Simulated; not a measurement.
**V_P in BP (F-43m), charge +1**

One charge state (+1) of a vacancy in BP (F-43m), run in a cell of 54 host atoms with 1 P taken out.

Method: plane-wave PAW DFT, r2SCAN; relaxation and single points of a defect supercell at fixed charge in a uniform background.

**1. The structure**

The cell holds 53 atoms: 27 B and 26 P. Cell: a = 9.912 Å, b = 9.912 Å, c = 9.912 Å, α = 60.0°, β = 60.0°, γ = 60.0°. It derives from BP (space group F-43m). Nearest the centre at fractional (0.250, 0.583, 0.583): B34 at 2.02 Å, B16 at 2.02 Å, B28 at 2.02 Å, B32 at 2.02 Å, P15 at 3.30 Å, P11 at 3.30 Å, P27 at 3.30 Å, P21 at 3.30 Å. The cell carries charge +1.

Known beforehand: the electronic dielectric constant, 9.31, and the static one, 9.42, computed on the host (DFPT, PBEsol, on the r2SCAN cell), and a cell off the functional's own equilibrium shifts the ionic part.

The relaxed host is scaled by +3.0 % along all axes; the dielectric constants are those of the unstrained host.

The cell's shortest repeat is 9.9 Å.

**2. Relaxation, r2SCAN**

Random displacements of about 0.05 Å break the site symmetry at the start, so that the relaxation can reach a distorted minimum if there is one. Forces are taken on a 2×2×2 shifted mesh. The cell holds 1 electron fewer than the neutral one, with a uniform background that keeps it neutral on the whole.

qp1.relax/input.yaml

```yaml
crystal:
  lattice:
    - [0.0, 7.00869291, 7.00869291]
    - [7.00869291, 0.0, 7.00869291]
    - [7.00869291, 7.00869291, 0.0]
  atoms:
    - { symbol: B, position: [0.0, 0.0, 0.0] }
    - { symbol: P, position: [0.25, 0.25, 0.25] }
    - { symbol: B, position: [0.0, 0.0, 0.33333333] }
    - { symbol: P, position: [0.25, 0.25, 0.58333333] }
    - { symbol: B, position: [0.0, 0.0, 0.66666667] }
    - { symbol: P, position: [0.25, 0.25, 0.91666667] }
    - { symbol: B, position: [0.0, 0.33333333, 0.0] }
    - { symbol: P, position: [0.25, 0.58333333, 0.25] }
    - { symbol: B, position: [0.0, 0.33333333, 0.33333333] }
    - { symbol: B, position: [0.0, 0.33333333, 0.66666667] }
    - { symbol: P, position: [0.25, 0.58333333, 0.91666667] }
    - { symbol: B, position: [0.0, 0.66666667, 0.0] }
    - { symbol: P, position: [0.25, 0.91666667, 0.25] }
    - { symbol: B, position: [0.0, 0.66666667, 0.33333333] }
    - { symbol: P, position: [0.25, 0.91666667, 0.58333333] }
    - { symbol: B, position: [0.0, 0.66666667, 0.66666667] }
    - { symbol: P, position: [0.25, 0.91666667, 0.91666667] }
    - { symbol: B, position: [0.33333333, 0.0, 0.0] }
    - { symbol: P, position: [0.58333333, 0.25, 0.25] }
    - { symbol: B, position: [0.33333333, 0.0, 0.33333333] }
    - { symbol: P, position: [0.58333333, 0.25, 0.58333333] }
    - { symbol: B, position: [0.33333333, 0.0, 0.66666667] }
    - { symbol: P, position: [0.58333333, 0.25, 0.91666667] }
    - { symbol: B, position: [0.33333333, 0.33333333, 0.0] }
    - { symbol: P, position: [0.58333333, 0.58333333, 0.25] }
    - { symbol: B, position: [0.33333333, 0.33333333, 0.33333333] }
    - { symbol: P, position: [0.58333333, 0.58333333, 0.58333333] }
    - { symbol: B, position: [0.33333333, 0.33333333, 0.66666667] }
    - { symbol: P, position: [0.58333333, 0.58333333, 0.91666667] }
    - { symbol: B, position: [0.33333333, 0.66666667, 0.0] }
    - { symbol: P, position: [0.58333333, 0.91666667, 0.25] }
    - { symbol: B, position: [0.33333333, 0.66666667, 0.33333333] }
    - { symbol: P, position: [0.58333333, 0.91666667, 0.58333333] }
    - { symbol: B, position: [0.33333333, 0.66666667, 0.66666667] }
    - { symbol: P, position: [0.58333333, 0.91666667, 0.91666667] }
    - { symbol: B, position: [0.66666667, 0.0, 0.0] }
    - { symbol: P, position: [0.91666667, 0.25, 0.25] }
    - { symbol: B, position: [0.66666667, 0.0, 0.33333333] }
    - { symbol: P, position: [0.91666667, 0.25, 0.58333333] }
    - { symbol: B, position: [0.66666667, 0.0, 0.66666667] }
    - { symbol: P, position: [0.91666667, 0.25, 0.91666667] }
    - { symbol: B, position: [0.66666667, 0.33333333, 0.0] }
    - { symbol: P, position: [0.91666667, 0.58333333, 0.25] }
    - { symbol: B, position: [0.66666667, 0.33333333, 0.33333333] }
    - { symbol: P, position: [0.91666667, 0.58333333, 0.58333333] }
    - { symbol: B, position: [0.66666667, 0.33333333, 0.66666667] }
    - { symbol: P, position: [0.91666667, 0.58333333, 0.91666667] }
    - { symbol: B, position: [0.66666667, 0.66666667, 0.0] }
    - { symbol: P, position: [0.91666667, 0.91666667, 0.25] }
    - { symbol: B, position: [0.66666667, 0.66666667, 0.33333333] }
    - { symbol: P, position: [0.91666667, 0.91666667, 0.58333333] }
    - { symbol: B, position: [0.66666667, 0.66666667, 0.66666667] }
    - { symbol: P, position: [0.91666667, 0.91666667, 0.91666667] }
  host:
    repeats: [3, 3, 3]
    atoms:
      - { symbol: B, position: [0.0, 0.0, 0.0] }
      - { symbol: P, position: [0.75, 0.75, 0.75] }
total_charge: 1
basis:
  ecutwfc: 500
  xc_grid: 2
hamiltonian:
  xc: r2scan
  pseudopotentials: { kind: paw, paw: { folder: soft_1 } }
kpoints:
  mp_grid: { grid: [2, 2, 2], shift: [0.5, 0.5, 0.5] }
scf:
  occupations: { method: fixed }
  max_iter: 80
output:
  forces: true
  charged_corrections:
    epsilon: 9.31
    static_epsilon: 9.42
    defect_position: [0.25, 0.583333, 0.583333]
relax:
  f_tol: 0.02
  max_steps: 80
  random_displacement: { amplitude: 0.05, seed: 9828 }
checkpoint:
  write: "../qp1.relax.run"
  compress: false
  write_wavefunctions: true
  write_every: 100000
```

Command:

```bash
$ dft run input.yaml --threads 4 --pin off --max-ram 7536MiB --backend cpu --events-out ev --progress --plain --runs-dir out
```

Numbers of over 12 decimals in the logs are rounded to 6 here.

What it wrote:

```text
[... repeated set-up lines and file paths are left out, and long positions are rounded to six places ...]
Engine: dft, aarch64-unknown-linux-gnu
Pseudopotentials: kind: paw
Pseudopotential: B, paw, valence charge 3, recommended cutoff 500 eV (meta_gga), soft_1/B.paw
Pseudopotential: P, paw, valence charge 5, recommended cutoff 500 eV (meta_gga), soft_1/P.paw
Functional definition: r2SCAN
  parameter k0 = 0.174
  parameter k1 = 0.065
  parameter a1 = 4.9479
  exchange = r2scan_x(k0 = k0, k1 = k1, a1 = a1)
  correlation = r2scan_c
Crystal: 53 atoms, lattice volume = 688.559 Å³
Basis set: ecut = 500 eV, 17477 PW (Γ), exchange–correlation on 150×150×150 points (8 copies of the dense FFT grid, shifted against one another)
Bands: 158, of which v1, the nominal top of the filled ones, is band 105 counted from 1 (104 counted from 0)
Symmetry: 1 space group operations
k-points: 4 of 8 (time reversal used)
Non-local potential: B, projectors of the file, l = 0: 2, l = 1: 2, l = 2: 1
Non-local potential: P, projectors of the file, l = 0: 2, l = 1: 2, l = 2: 1
PAW form: soft (Blöchl's): semilocal exchange-correlation on the pseudo side does not see the compensation charge
PAW frozen core: B, regenerated for the run's functional (the file was generated under x = pbe(κ = 0.804, μ = 0.219515), c = pbe(β = 0.066725))
PAW frozen core: P, regenerated for the run's functional (the file was generated under x = pbe(κ = 0.804, μ = 0.219515), c = pbe(β = 0.066725))
PAW one-centre angular grid: B, 302 points (default); XC on 223 of its mesh's 2233 points in the sphere
PAW one-centre angular grid: P, 302 points (default); XC on 160 Gauss nodes
Initial density: superposition of atomic densities (chi_scale 0.1, normalization cell, long waves kept (reshape's long-wave potential 0.02 eV rms))
Initial wavefunctions: pseudopotential atomic-orbital guess
Functional: x = r2scan, c = r2scan; τ floored in thin density (d = 2e-4 eV/Å³)
SCF iter   1: F=—  HF=-23997.147733 eV  |F-HF|=—  |Δ(HF+E_count)|=         —  Δρ=7.34e-2  dr2=3.97e1  dr2_τ=4.08e0  ethr=3.10e-3  ⟨swp⟩=5.0  Hψ=2309  notcnv=0  defer=196
preconditioner: auto → Resta (q_TF=auto, 2.238 Å⁻¹)  ε∞=4.5  [insulator: Δε(μ)=1.263 eV  Ē_g=10.956 eV  n_scr=136 (ndim 8)  ℏωp=20.5 eV  f_vac=0.000  ε∞_Penn≈4.5]
SCF iter   2: F=—  HF=-23990.314860 eV  |F-HF|=—  |Δ(HF+E_count)|=    6.83e0  Δρ=3.73e-2  dr2=8.86e0  dr2_τ=1.80e-1  ethr=3.10e-3  ⟨swp⟩=2.0  Hψ=1098  notcnv=0  defer=200
SCF iter   3: F=—  HF=-23989.657434 eV  |F-HF|=—  |Δ(HF+E_count)|=   6.57e-1  Δρ=7.63e-3  dr2=4.36e-1  dr2_τ=1.77e-2  ethr=3.10e-3  ⟨swp⟩=3.0  Hψ=873  notcnv=0  defer=200
SCF iter   4: F=—  HF=-23989.681142 eV  |F-HF|=—  |Δ(HF+E_count)|=   2.37e-2  Δρ=1.35e-3  dr2=1.07e-2  dr2_τ=5.30e-4  ethr=2.08e-4  ⟨swp⟩=3.8  Hψ=873  notcnv=0  defer=203
SCF iter   5: F=—  HF=-23989.685682 eV  |F-HF|=—  |Δ(HF+E_count)|=   4.54e-3  Δρ=3.28e-4  dr2=1.69e-3  dr2_τ=7.40e-5  ethr=5.08e-6  ⟨swp⟩=3.0  Hψ=773  notcnv=0  defer=204
SCF iter   6: F=—  HF=-23989.685369 eV  |F-HF|=—  |Δ(HF+E_count)|=   3.13e-4  Δρ=7.96e-5  dr2=5.63e-5  dr2_τ=2.26e-6  ethr=8.04e-7  ⟨swp⟩=2.5  Hψ=1040  notcnv=0  defer=204
SCF iter   7: F=-23989.685373 eV  HF=-23989.685374 eV  |F-HF|=1.01e-6  |Δ(HF+E_count)|=   4.44e-6  Δρ=1.80e-5  dr2=2.89e-6  dr2_τ=1.33e-7  ethr=4.76e-9  ⟨swp⟩=5.5  Hψ=2168  notcnv=0
SCF 1 converged in 7 iterations: F = -23989.685373 eV  dr2 = 2.89e-6
  greatest PAW one-centre occupation: 0.760 electrons in one spin orbital (limit 2), on the P atom at site 12 (counted from 0), in its partial waves of l = 0
relax step   1: F+E_penalty+E_count = -23989.68537292 eV  Δ(F+E_penalty+E_count) = +0.000e0 eV  max|allowed force component| = 2.190e0 eV/Å  Δτ_max = 0.0000 Å  (7 SCF iters, dr2 threshold 1.00e-5 eV, accepted)
[... the SCF cycles and remarks between the steps are left out from here to the last step ...]
relax step   2: F+E_penalty+E_count = -23991.30835693 eV  Δ(F+E_penalty+E_count) = -1.623e0 eV  max|allowed force component| = 1.144e0 eV/Å  Δτ_max = 0.1957 Å  (5 SCF iters, dr2 threshold 1.00e-4 eV, accepted)
relax step   3: F+E_penalty+E_count = -23991.78165245 eV  Δ(F+E_penalty+E_count) = -4.733e-1 eV  max|allowed force component| = 6.344e-2 eV/Å  Δτ_max = 0.1113 Å  (6 SCF iters, dr2 threshold 8.18e-5 eV, accepted)
relax step   4: F+E_penalty+E_count = -23991.78486963 eV  Δ(F+E_penalty+E_count) = -3.217e-3 eV  max|allowed force component| = 2.099e-2 eV/Å  Δτ_max = 0.0142 Å  (6 SCF iters, accepted)
SCF iter   1: F=—  HF=-23991.785068 eV  |F-HF|=—  |Δ(HF+E_count)|=         —  Δρ=2.44e-4  dr2=4.18e-4  dr2_τ=1.55e-4  ethr=1.83e-6  ⟨swp⟩=5.0  Hψ=1272  notcnv=0  defer=203
SCF iter   2: F=—  HF=-23991.785172 eV  |F-HF|=—  |Δ(HF+E_count)|=   1.04e-4  Δρ=1.25e-4  dr2=8.08e-5  dr2_τ=1.23e-6  ethr=1.99e-7  ⟨swp⟩=2.0  Hψ=803  notcnv=0  defer=203
SCF iter   3: F=—  HF=-23991.784965 eV  |F-HF|=—  |Δ(HF+E_count)|=   2.07e-4  Δρ=2.65e-5  dr2=6.67e-6  dr2_τ=4.05e-7  ethr=3.85e-8  ⟨swp⟩=2.8  Hψ=776  notcnv=0  defer=203
SCF iter   4: F=—  HF=-23991.784966 eV  |F-HF|=—  |Δ(HF+E_count)|=   5.06e-7  Δρ=7.47e-6  dr2=3.23e-7  dr2_τ=1.17e-8  ethr=3.18e-9  ⟨swp⟩=2.2  Hψ=704  notcnv=0  defer=202
SCF iter   5: F=-23991.784966 eV  HF=-23991.784966 eV  |F-HF|=2.67e-8  |Δ(HF+E_count)|=   3.21e-7  Δρ=2.13e-6  dr2=4.03e-8  dr2_τ=1.03e-9  ethr=4.76e-11  ⟨swp⟩=6.0  Hψ=2170  notcnv=0
SCF 5 converged in 5 iterations: F = -23991.784966 eV  dr2 = 4.03e-8
relax step   5: F+E_penalty+E_count = -23991.78496601 eV  Δ(F+E_penalty+E_count) = -9.638e-5 eV  max|allowed force component| = 1.364e-2 eV/Å  Δτ_max = 0.0095 Å  (5 SCF iters, accepted)
NSCF: frozen V_eff on 4 k-points
the band table was solved once a step of the walk had ended and its energy, with any forces and stress, was formed, with the checks that follow a solve (4004 applications of the Hamiltonian). They found nothing against the state; [...]
iter 1 solved again at ethr=1.92e-11 eV; its pass at ethr=3.10e-3 eV (dr2=4.03e-8 eV) is discarded
SCF iter   1: F=—  HF=-23991.784966 eV  |F-HF|=—  |Δ(HF+E_count)|=         —  Δρ=2.13e-6  dr2=4.04e-8  dr2_τ=1.03e-9  ethr=1.92e-11  ⟨swp⟩=1.0  Hψ=1760  notcnv=0
SCF iter   2: F=-23991.784966 eV  HF=-23991.784966 eV  |F-HF|=1.78e-8  |Δ(HF+E_count)|=   2.00e-8  Δρ=1.40e-6  dr2=1.55e-8  dr2_τ=1.21e-10  ethr=1.92e-11  ⟨swp⟩=4.0  Hψ=1405  notcnv=0
SCF 6 converged in 2 iterations: F = -23991.784966 eV  dr2 = 1.55e-8
NSCF: frozen V_eff on 4 k-points
the band table was solved once a step of the walk had ended and its energy, with any forces and stress, was formed, with the checks that follow a solve (2472 applications of the Hamiltonian). They found nothing against the state; [...]
SCF converged after 2 iterations
Free energy (F): -23991.784966 eV
Harris-Foulkes:  -23991.784966 eV  (|F-HF|=1.78e-8)
Internal energy: -23991.784966 eV  (E = F + TS)
E sigma→0 (E₀):  -23991.784966 eV
Fermi energy:    7.701101 eV
--- Per-component energies (eV) ---
  E_band       = 251.727865
  E_kinetic    = 3048.159606
  E_local      = -2075.479868  (includes V_loc(G=0)·N_el)
  E_nonlocal   = 1011.062150
  E_hartree    = 601.515696
  E_xc         = -2617.047138
  E_vxc        = -2799.837953  (∫ρ·V_xc dr)
  E_paw        = -16859.712674  (= ΣΔE_a)
  E_vpaw       = -262.800988  (= ΣTr[D̂ρ^β])
  E_aug_tail   = 0.000005  (compensation charges beyond the density's cutoff)
  E_vtau       = 127.592710  (kinetic-family band-sum trace: ∫τ·v_τ [+ j·A + Jᵃ·Aᵃ] dr)
  E_ewald      = -7097.422906
  E_core_change = -2.859838  (= ΣΔE_core)
  E_smearing   = -0.000000  (= −TS)
  E_closure    = 0.000000  (closes the sum)
  E_deformation_potential = 14.514535  (in the stress; not in F)
  Σ components = -23991.784966   (vs F -23991.784966, Δ=0.00e0)
--- Forces (eV/Å), atoms counted from 1 ---
  atom   1  B     -0.00160084     0.00187180     0.00142482
  atom   2  P     -0.00028817    -0.00108463    -0.00131471
  [... 5 atoms left out ...]
  atom   8  P     -0.00134608    -0.00345086    -0.00274111
  [... 4 atoms left out ...]
  atom  13  P      0.00331735    -0.00154213     0.00348090
  [... 1 atom left out ...]
  atom  15  P     -0.00140135    -0.00353486    -0.00014564
  atom  16  B      0.00071441    -0.00069666     0.00211505
  [... 8 atoms left out ...]
  atom  25  P      0.00045281     0.00269498     0.00336108
  [... 2 atoms left out ...]
  atom  28  B      0.00360795    -0.00271904     0.00621124
  [... 3 atoms left out ...]
  atom  32  B     -0.00605500    -0.00443203     0.00808510
  [... 1 atom left out ...]
  atom  34  B      0.01146780     0.01021457     0.01358746
  [... 10 atoms left out ...]
  atom  45  P     -0.00170990    -0.00353419    -0.00264070
  [... 5 atoms left out ...]
  atom  51  P      0.00226561    -0.00203533     0.00219190
  [... 2 atoms left out ...]
  max |Σ_I F_I| component: 2.93e-3 eV/Å
--- Charged-cell corrections in eV (Makov–Payne, q = +1.000 e, ε = 9.420) ---
  F (periodic)     = -23991.784966  (uncorrected; the corrections below are reported, never added to it)
  E_corr1          = +0.249994  (monopole, q²α_M/2εL)
  F Makov-Payne    = -23991.534972  (F + E_corr1; no measured alignment; for a localised charge, not one spread in a band: unchecked)
  no potential alignment in this run, which stands beside a crystal: run the host's input off dft write-host-input, and read the two finished runs by dft place-levels (neither reads a slab, a wire or a sheet, whose cell leaves a vacuum)
--- Band table (eV) ---
  k-point 0: bands = ["-7.6094", "-6.6784", "-6.1249", "-6.1246", [... 150 left out ...] "13.6921", "13.7963", "14.1237", "14.1239"]
  k-point 1: bands = ["-7.2998", "-6.9797", "-6.6572", "-6.4101", [... 150 left out ...] "13.6966", "13.8227", "13.8264", "13.9532"]
  [... further k-points left out ...]
--- Relaxed structure (5 steps of the walk, 5 accepted, 0 SCFs on fresh bases) ---
  F+E_penalty+E_count = -23991.78496601 eV   max|allowed force component| = 1.364e-2 eV/Å
  atoms:
    - { symbol: B, position: [5.639543542942135e-5, -0.000914, 0.000110] }
    - { symbol: P, position: [0.250149, 0.249033, 0.250063] }
    [... 5 atoms left out ...]
    - { symbol: P, position: [0.249538, 0.581575, 0.251383] }
    [... 4 atoms left out ...]
    - { symbol: P, position: [0.249598, 0.916070, 0.250968] }
    [... 1 atom left out ...]
    - { symbol: P, position: [0.249670, 0.915427, 0.582760] }
    - { symbol: B, position: [-0.036309, 0.677896, 0.678926] }
    [... 8 atoms left out ...]
    - { symbol: P, position: [0.584024, 0.581654, 0.250949] }
    [... 2 atoms left out ...]
    - { symbol: B, position: [0.345884, 0.295581, 0.678987] }
    [... 3 atoms left out ...]
    - { symbol: B, position: [0.345750, 0.677814, 0.297034] }
    [... 1 atom left out ...]
    - { symbol: B, position: [0.344665, 0.676714, 0.677766] }
    [... 10 atoms left out ...]
    - { symbol: P, position: [0.918283, 0.581581, 0.582605] }
    [... 5 atoms left out ...]
    - { symbol: P, position: [0.917852, 0.916105, 0.582677] }
    [... 2 atoms left out ...]
```

Wall time 2.5 min (4 threads of Arm Neoverse V1, shared host); peak memory 3.1 GiB; 9.6 min of CPU time.

Relaxation path:

```
step  energy less that of the first step (eV)  largest force component (eV/Å)
   1                                   0.0000                          2.1898
   2                                  -1.6230                          1.1441
   3                                  -2.0963                          0.0634
   4                                  -2.0995                          0.0210
   5                                  -2.0996                          0.0136
```

The atoms that moved most (Å, from the sites as typed, ahead of the random displacement, the mean shift of all atoms taken out):

```
atom      dx      dy      dz  length
 B28  -0.171   0.173  -0.171   0.297
 B16   0.172  -0.170  -0.170   0.296
 B32  -0.169  -0.169   0.171   0.294
 B34   0.155   0.155   0.155   0.269
  P8   0.005   0.005  -0.010   0.012
  P4   0.004  -0.010   0.004   0.012
 P45  -0.010   0.004   0.005   0.012
 P15  -0.005  -0.008  -0.006   0.011
```

The largest force component ends at 0.0136 eV/Å, within the tolerance of 0.02 eV/Å. The energy fell by 2.10 eV, counted from the randomly displaced start.

The atoms nearest to the centre after the run:

```
atom  distance (Å)
 B34         2.286
 B32         2.317
 B16         2.317
 B28         2.329
 P15         3.287
 P11         3.292
 P27         3.294
 P51         3.295
 P13         3.296
 P47         3.300
 P45         3.300
  P8         3.301
 P25         3.303
  P4         3.307
  P6         3.307
 P21         3.308
```

[end of part 1 of 2]

[Logs are printed without paths, hosts, clocks, repeated set-up lines and the standing remarks that a program may print on its own settings, such as how far it seeks lower states.]

[Hosts, paths, dates, database ids (printed as entryN), source tags and the programs' standing remarks are cut or masked in the printed files.]

[A defect's name tells the site on which it was built; relaxed atoms can leave that site.]

[For some hosts the program warned that the k-mesh of the response run may be too coarse for force constants and the static dielectric constant; such warnings are not shown here.]
